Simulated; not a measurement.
# MnPd3: parallel and opposed starts

Does MnPd3 prefer parallel or opposed moments?

Calculated with an electronic-structure code; PBEsol; plane-wave spin-polarised DFT, collinear, default PAW files, self-consistent single point.

This is a report of a sequence of runs, with most program output left out.

In doubt: couplings from runs with rigid moments are approximate, which bears on exchange couplings and what follows from them.

## 1. The structure

Symmetry: P6_3/mmc, No. 194, hexagonal system. The conventional cell has a = 5.538 Å, b = 5.538 Å, c = 4.504 Å, α = 90.00°, β = 90.00°, γ = 120.00°. Mn has 12 Pd at 2.76 to 2.77 Å nearest. Pd has 8 Pd at 2.76 to 2.78 Å and 4 Mn at 2.76 to 2.77 Å nearest. Farther neighbours are not listed.

Structure file:

```cif
data_structure
_symmetry_space_group_name_H-M 'P6_3/mmc'
_symmetry_Int_Tables_number 194
_cell_length_a 5.5381
_cell_length_b 5.5381
_cell_length_c 4.5041
_cell_angle_alpha 90.000
_cell_angle_beta 90.000
_cell_angle_gamma 120.000
_cell_volume 119.64
loop_
_atom_site_label
_atom_site_type_symbol
_atom_site_symmetry_multiplicity
_atom_site_Wyckoff_symbol
_atom_site_fract_x
_atom_site_fract_y
_atom_site_fract_z
_atom_site_occupancy
Mn1 Mn 2 d 0.33333 0.66667 0.75000 1
Pd1 Pd 6 h 0.83253 0.16747 0.75000 1
```

## 2. Run 1 (ferro ++)

The density is converged from the given moments; the state reached depends on that start.

All moments start parallel, the simplest order.

input.yaml reads:

```yaml
crystal:
  lattice:
    - [5.5381418521, 0.0, 0.0]
    - [-2.769070926, 4.7961715337, 0.0]
    - [0.0, 0.0, 4.50409854]
  atoms:
    - { symbol: Mn, position: [0.33333333, 0.66666667, 0.75], spin: 3.5 }
    - { symbol: Mn, position: [0.66666667, 0.33333333, 0.25], spin: 3.5 }
    - { symbol: Pd, position: [0.83252872, 0.16747128, 0.75] }
    - { symbol: Pd, position: [0.33494255, 0.16747128, 0.75] }
    - { symbol: Pd, position: [0.83252872, 0.66505745, 0.75] }
    - { symbol: Pd, position: [0.66505745, 0.83252872, 0.25] }
    - { symbol: Pd, position: [0.16747128, 0.83252872, 0.25] }
    - { symbol: Pd, position: [0.16747128, 0.33494255, 0.25] }
magnetization:
  spin_polarized: true
kpoints:
  mp_grid: { grid: [8, 8, 8] }
hamiltonian:
  xc: pbesol
scf:
  occupations: { method: fermi_dirac, width: 0.1 }
  lower_state_search: "off"
checkpoint:
  write: ground.run
  compress: false
  write_wavefunctions: false
  write_every: 100000
```

The run is started by

```console
$ dft run input.yaml --threads 4 --pin off --max-ram 8192MiB --backend cpu --events-out ev --progress --plain --runs-dir out
```

It took 16 s on 4 threads of Intel Xeon Platinum 8559C (Emerald Rapids), shared host; peak memory 1 GiB; 57 s of CPU time.

Site moment by atom:

| atom | site moment (μB) |
| --- | --- |
| Mn1 | 3.93 |
| Mn2 | 3.93 |
| Pd3 | 0.19 |
| Pd4 | 0.19 |
| Pd5 | 0.19 |
| Pd6 | 0.19 |
| Pd7 | 0.19 |
| Pd8 | 0.19 |

The run ends ferromagnetic, with moments up to 3.93 μB.

## 3. Run 2 (antiferro +−)

Now an order with opposed moments, at the same cutoff and smearing.

input.yaml: that of step 2 with these lines changed.

```diff
@@ -7,3 +7,3 @@
     - { symbol: Mn, position: [0.33333333, 0.66666667, 0.75], spin: 3.5 }
-    - { symbol: Mn, position: [0.66666667, 0.33333333, 0.25], spin: 3.5 }
+    - { symbol: Mn, position: [0.66666667, 0.33333333, 0.25], spin: -3.5 }
     - { symbol: Pd, position: [0.83252872, 0.16747128, 0.75] }
```

Run time: 26 s. Hardware: 4 threads; peak memory 1.1 GiB.

Site moment by atom:

| atom | site moment (μB) |
| --- | --- |
| Mn1 | 3.89 |
| Mn2 | -3.89 |
| Pd3 | -0.02 |
| Pd4 | -0.02 |
| Pd5 | -0.02 |
| Pd6 | 0.02 |
| Pd7 | 0.02 |
| Pd8 | 0.02 |

The run ends antiferromagnetic, with moments up to 3.89 μB, 1.94 meV an atom above the first run in free energy.

## 4. Start 3: antiferro q=(0,1/2,0) +−−+

Wavevectors q are in fractions of the reciprocal vectors of the first cell as typed.

This order needs a doubled cell of 16 atoms.

input.yaml reads:

```yaml
crystal:
  lattice:
    - [5.5381418521, 0.0, 0.0]
    - [-5.538141852, 9.5923430674, 0.0]
    - [0.0, 0.0, 4.50409854]
  atoms:
    - { symbol: Mn, position: [0.33333333, 0.333333335, 0.75], spin: 3.5 }
    - { symbol: Mn, position: [0.33333333, 0.833333335, 0.75], spin: -3.5 }
    - { symbol: Mn, position: [0.66666667, 0.166666665, 0.25], spin: -3.5 }
    - { symbol: Mn, position: [0.66666667, 0.666666665, 0.25], spin: 3.5 }
    - { symbol: Pd, position: [0.83252872, 0.08373564, 0.75] }
    - { symbol: Pd, position: [0.83252872, 0.58373564, 0.75] }
    - { symbol: Pd, position: [0.33494255, 0.08373564, 0.75] }
    - { symbol: Pd, position: [0.33494255, 0.58373564, 0.75] }
    - { symbol: Pd, position: [0.83252872, 0.332528725, 0.75] }
    - { symbol: Pd, position: [0.83252872, 0.832528725, 0.75] }
    - { symbol: Pd, position: [0.66505745, 0.41626436, 0.25] }
    - { symbol: Pd, position: [0.66505745, 0.91626436, 0.25] }
    - { symbol: Pd, position: [0.16747128, 0.41626436, 0.25] }
    - { symbol: Pd, position: [0.16747128, 0.91626436, 0.25] }
    - { symbol: Pd, position: [0.16747128, 0.167471275, 0.25] }
    - { symbol: Pd, position: [0.16747128, 0.667471275, 0.25] }
magnetization:
  spin_polarized: true
kpoints:
  mp_grid: { grid: [8, 4, 8] }
hamiltonian:
  xc: pbesol
scf:
  occupations: { method: fermi_dirac, width: 0.1 }
  lower_state_search: "off"
checkpoint:
  write: ground.run
  compress: false
  write_wavefunctions: false
  write_every: 100000
```

Wall time 96 s (4 threads); peak memory 3.5 GiB.

Site moment by atom:

| atom | site moment (μB) |
| --- | --- |
| Mn1 | 3.88 |
| Mn2 | -3.88 |
| Mn3 | -3.88 |
| Mn4 | 3.88 |
| Pd5 | -0.06 |
| Pd6 | 0.06 |
| Pd7 | -0.06 |
| Pd8 | 0.06 |
| Pd9 | 0.01 |
| Pd10 | -0.01 |
| Pd11 | 0.06 |
| Pd12 | -0.06 |
| Pd13 | 0.06 |
| Pd14 | -0.06 |
| Pd15 | -0.01 |
| Pd16 | 0.01 |

The run ends antiferromagnetic, with moments up to 3.88 μB, 3.76 meV an atom below the first run in free energy.

## 5. Run 4 (antiferro q=(0,0,1/2) +−+−)

A self-consistent run from these starting moments shows which magnetic state they lead to.

This order needs a doubled cell of 16 atoms.

This run holds the same structure in another cell (b 11.076 → 5.538 Å, c 4.504 → 9.008 Å).

input.yaml reads:

```yaml
crystal:
  lattice:
    - [5.5381418521, 0.0, 0.0]
    - [-2.769070926, 4.7961715337, 0.0]
    - [0.0, 0.0, 9.00819708]
  atoms:
    - { symbol: Mn, position: [0.33333333, 0.66666667, 0.375], spin: 3.5 }
    - { symbol: Mn, position: [0.33333333, 0.66666667, 0.875], spin: -3.5 }
    - { symbol: Mn, position: [0.66666667, 0.33333333, 0.125], spin: 3.5 }
    - { symbol: Mn, position: [0.66666667, 0.33333333, 0.625], spin: -3.5 }
    - { symbol: Pd, position: [0.83252872, 0.16747128, 0.375] }
    - { symbol: Pd, position: [0.83252872, 0.16747128, 0.875] }
    - { symbol: Pd, position: [0.33494255, 0.16747128, 0.375] }
    - { symbol: Pd, position: [0.33494255, 0.16747128, 0.875] }
    - { symbol: Pd, position: [0.83252872, 0.66505745, 0.375] }
    - { symbol: Pd, position: [0.83252872, 0.66505745, 0.875] }
    - { symbol: Pd, position: [0.66505745, 0.83252872, 0.125] }
    - { symbol: Pd, position: [0.66505745, 0.83252872, 0.625] }
    - { symbol: Pd, position: [0.16747128, 0.83252872, 0.125] }
    - { symbol: Pd, position: [0.16747128, 0.83252872, 0.625] }
    - { symbol: Pd, position: [0.16747128, 0.33494255, 0.125] }
    - { symbol: Pd, position: [0.16747128, 0.33494255, 0.625] }
magnetization:
  spin_polarized: true
kpoints:
  mp_grid: { grid: [8, 8, 4] }
hamiltonian:
  xc: pbesol
scf:
  occupations: { method: fermi_dirac, width: 0.1 }
  lower_state_search: "off"
checkpoint:
  write: ground.run
  compress: false
  write_wavefunctions: false
  write_every: 100000
```

The job ended after 26 s (4 threads; peak memory 2.2 GiB).

The run ends antiferromagnetic, with moments up to 3.90 μB, 0.101 meV an atom below the first run in free energy.

## 6. Run 5 (antiferro q=(0,1/2,1/2) +−+−)

This order needs a doubled cell of 16 atoms.

This run holds the same structure in another cell (b 5.538 → 11.076 Å, c 9.008 → 7.138 Å, α 90.0 → 39.1°, β 90.0 → 112.8°).

input.yaml reads:

```yaml
crystal:
  lattice:
    - [5.5381418521, 0.0, 0.0]
    - [-5.538141852, 9.5923430674, 0.0]
    - [-2.769070926, 4.7961715337, 4.50409854]
  atoms:
    - { symbol: Mn, position: [0.33333333, 0.958333335, 0.75], spin: 3.5 }
    - { symbol: Mn, position: [0.33333333, 0.458333335, 0.75], spin: -3.5 }
    - { symbol: Mn, position: [0.66666667, 0.041666665, 0.25], spin: 3.5 }
    - { symbol: Mn, position: [0.66666667, 0.541666665, 0.25], spin: -3.5 }
    - { symbol: Pd, position: [0.83252872, 0.70873564, 0.75] }
    - { symbol: Pd, position: [0.83252872, 0.20873564, 0.75] }
    - { symbol: Pd, position: [0.33494255, 0.70873564, 0.75] }
    - { symbol: Pd, position: [0.33494255, 0.20873564, 0.75] }
    - { symbol: Pd, position: [0.83252872, 0.957528725, 0.75] }
    - { symbol: Pd, position: [0.83252872, 0.457528725, 0.75] }
    - { symbol: Pd, position: [0.66505745, 0.29126436, 0.25] }
    - { symbol: Pd, position: [0.66505745, 0.79126436, 0.25] }
    - { symbol: Pd, position: [0.16747128, 0.29126436, 0.25] }
    - { symbol: Pd, position: [0.16747128, 0.79126436, 0.25] }
    - { symbol: Pd, position: [0.16747128, 0.042471275, 0.25] }
    - { symbol: Pd, position: [0.16747128, 0.542471275, 0.25] }
magnetization:
  spin_polarized: true
kpoints:
  mp_grid: { grid: [8, 4, 8] }
hamiltonian:
  xc: pbesol
scf:
  occupations: { method: fermi_dirac, width: 0.1 }
  lower_state_search: "off"
checkpoint:
  write: ground.run
  compress: false
  write_wavefunctions: false
  write_every: 100000
```

It took 2 min on 4 threads; peak memory 4 GiB.

The run ends antiferromagnetic, with moments up to 3.89 μB, 3.75 meV an atom below the first run in free energy.

## 7. Start 6: antiferro q=(0,1/2,0) +−+−

This order needs a doubled cell of 16 atoms.

input.yaml reads:

```yaml
crystal:
  lattice:
    - [5.5381418521, 0.0, 0.0]
    - [-5.538141852, 9.5923430674, 0.0]
    - [0.0, 0.0, 4.50409854]
  atoms:
    - { symbol: Mn, position: [0.33333333, 0.333333335, 0.75], spin: 3.5 }
    - { symbol: Mn, position: [0.33333333, 0.833333335, 0.75], spin: -3.5 }
    - { symbol: Mn, position: [0.66666667, 0.166666665, 0.25], spin: 3.5 }
    - { symbol: Mn, position: [0.66666667, 0.666666665, 0.25], spin: -3.5 }
    - { symbol: Pd, position: [0.83252872, 0.08373564, 0.75] }
    - { symbol: Pd, position: [0.83252872, 0.58373564, 0.75] }
    - { symbol: Pd, position: [0.33494255, 0.08373564, 0.75] }
    - { symbol: Pd, position: [0.33494255, 0.58373564, 0.75] }
    - { symbol: Pd, position: [0.83252872, 0.332528725, 0.75] }
    - { symbol: Pd, position: [0.83252872, 0.832528725, 0.75] }
    - { symbol: Pd, position: [0.66505745, 0.41626436, 0.25] }
    - { symbol: Pd, position: [0.66505745, 0.91626436, 0.25] }
    - { symbol: Pd, position: [0.16747128, 0.41626436, 0.25] }
    - { symbol: Pd, position: [0.16747128, 0.91626436, 0.25] }
    - { symbol: Pd, position: [0.16747128, 0.167471275, 0.25] }
    - { symbol: Pd, position: [0.16747128, 0.667471275, 0.25] }
magnetization:
  spin_polarized: true
kpoints:
  mp_grid: { grid: [8, 4, 8] }
hamiltonian:
  xc: pbesol
scf:
  occupations: { method: fermi_dirac, width: 0.1 }
  lower_state_search: "off"
checkpoint:
  write: ground.run
  compress: false
  write_wavefunctions: false
  write_every: 100000
```

Elapsed: 95 s, on 4 threads; peak memory 3.5 GiB.

The run ends antiferromagnetic, with moments up to 3.89 μB, 0.844 meV an atom below the first run in free energy.

## 8. The states side by side

Lowest of the starts tried; no proof of the ground state. Ranking, by row:

| typed order | final state | order kept | energy over the lowest (meV an atom) | energy (meV a magnetic atom) | largest moment (μB) | net moment (μB a cell) | atoms |
| --- | --- | --- | --- | --- | --- | --- | --- |
| antiferro q=(0,1/2,0) +--+ | antiferromagnetic | yes | 0 | 0 | 3.884 | 0 | 16 |
| antiferro q=(0,1/2,1/2) +-+- | antiferromagnetic | yes | 0.008 | 0.033 | 3.89 | 0 | 16 |
| antiferro q=(0,1/2,0) +-+- | antiferromagnetic | yes | 2.919 | 11.67 | 3.89 | 0 | 16 |
| antiferro q=(0,0,1/2) +-+- | antiferromagnetic | yes | 3.662 | 14.65 | 3.902 | 0 | 16 |
| ferro ++ | ferromagnetic | yes | 3.763 | 15.05 | 3.926 | 9.195 | 8 |
| antiferro +- | antiferromagnetic | yes | 5.705 | 22.82 | 3.888 | 0 | 8 |

## 9. Against a Heisenberg model

Couplings from a run on the lowest state (rigid moments), the nearest shells, then any above a tenth of the largest J:

| pair | distance (Å) | mean J (meV) | range within the shell (meV) |
| --- | --- | --- | --- |
| Mn–Mn | 3.91 | 0.760 | 0.11 |
| Mn–Mn | 4.50 | 0.351 | 0 |
| Mn–Mn | 5.54 | 0.214 | 1.00 |
| Mn–Mn | 6.78 | 1.02 | 0.80 |
| Mn–Mn | 7.14 | 0.360 | 0.25 |
| Mn–Mn | 7.47 | 1.07 | 0.12 |
| Mn–Mn | 8.75 | 0.138 | 0.29 |
| Mn–Mn | 9.01 | -0.506 | 0 |
| Mn–Mn | 9.30 | 0.273 | 0 |
| Mn–Mn | 9.59 | -0.105 | 0.29 |
| Mn–Mn | 10.57 | -0.332 | 0.037 |

With E = −Σ J e·e over ordered pairs, summed pair by pair out to 10.60 Å, the orders cost (meV a magnetic atom):

| typed order | self-consistent | from the couplings |
| --- | --- | --- |
| antiferro q=(0,1/2,0) +--+ | 0.0 | 0.0 |
| antiferro q=(0,1/2,1/2) +-+- | 0.0 | -0.3 |
| antiferro q=(0,1/2,0) +-+- | 11.7 | 7.8 |
| antiferro q=(0,0,1/2) +-+- | 14.6 | 14.5 |
| ferro ++ | 15.1 | -15.1 |
| antiferro +- | 22.8 | 25.6 |

## 10. What came out

| Quantity | Value |
| --- | --- |
| lowest state found | antiferromagnetic (typed antiferro q=(0,1/2,0) +−−+) |
| largest site moment in that state | 3.88 μB |
| net moment a cell in that state | 0 μB |
| next state | antiferromagnetic, 0.0329 meV a magnetic atom higher |

Of the runs that finished, the antiferromagnetic state from the start «antiferro q=(0,1/2,0) +−−+» lies lowest, with moments up to 3.88 μB, 0.033 meV a magnetic atom below the next, another antiferromagnetic state. The two lowest states lie so close that the mesh, the functional or spin–orbit coupling could swap them. The moments on Mn change by no more than 2 % between the orders, so they keep their size. A coupling run on the lowest state with moments reads a negative rotation (-54 meV a cell at q = (0.20, -0.20, 0.00) of its cell, a point of a coarse mesh), so another order, collinear or not, may lie lower; for orders in the ranking the self-consistent energies outweigh this reading. The couplings rank the orders otherwise than the self-consistent runs; why was not tested. The smearing matters: by the energies extrapolated to zero width, «antiferro q=(0,1/2,1/2) +−+−» would come first. These are free energies at a smearing of 0.1 eV; extrapolated to zero width the step to the next state is -1.01 meV a magnetic atom.

Caveats: Only free energies at a smearing of 0.1 eV are compared; with states at the Fermi level the differences shift at zero width. Only 6 distinct end states were reached, which is no proof of the ground state: further patterns and wavevectors are not in the ranking. The cell is a computed entry of a database, at its computed volume; whether it is the phase that this substance takes at low temperature was not checked, so the results belong to this structure alone. The program's own search for lower states was off in the run that this rests on.

[Logs and program files are shortened in this print: banners, set-up blocks, solver, clock and traceback lines can be left out without a mark of their own.]

[Logs are printed without paths, hosts, clocks, repeated set-up lines and the standing remarks that a program may print on its own settings, such as how far it seeks lower states.]

[Hosts, paths, dates, database ids (printed as entryN), source tags and the programs' standing remarks are cut or masked in the printed files.]

[Where a cell is said to come from a database of computed structures, the database is the Materials Project.]
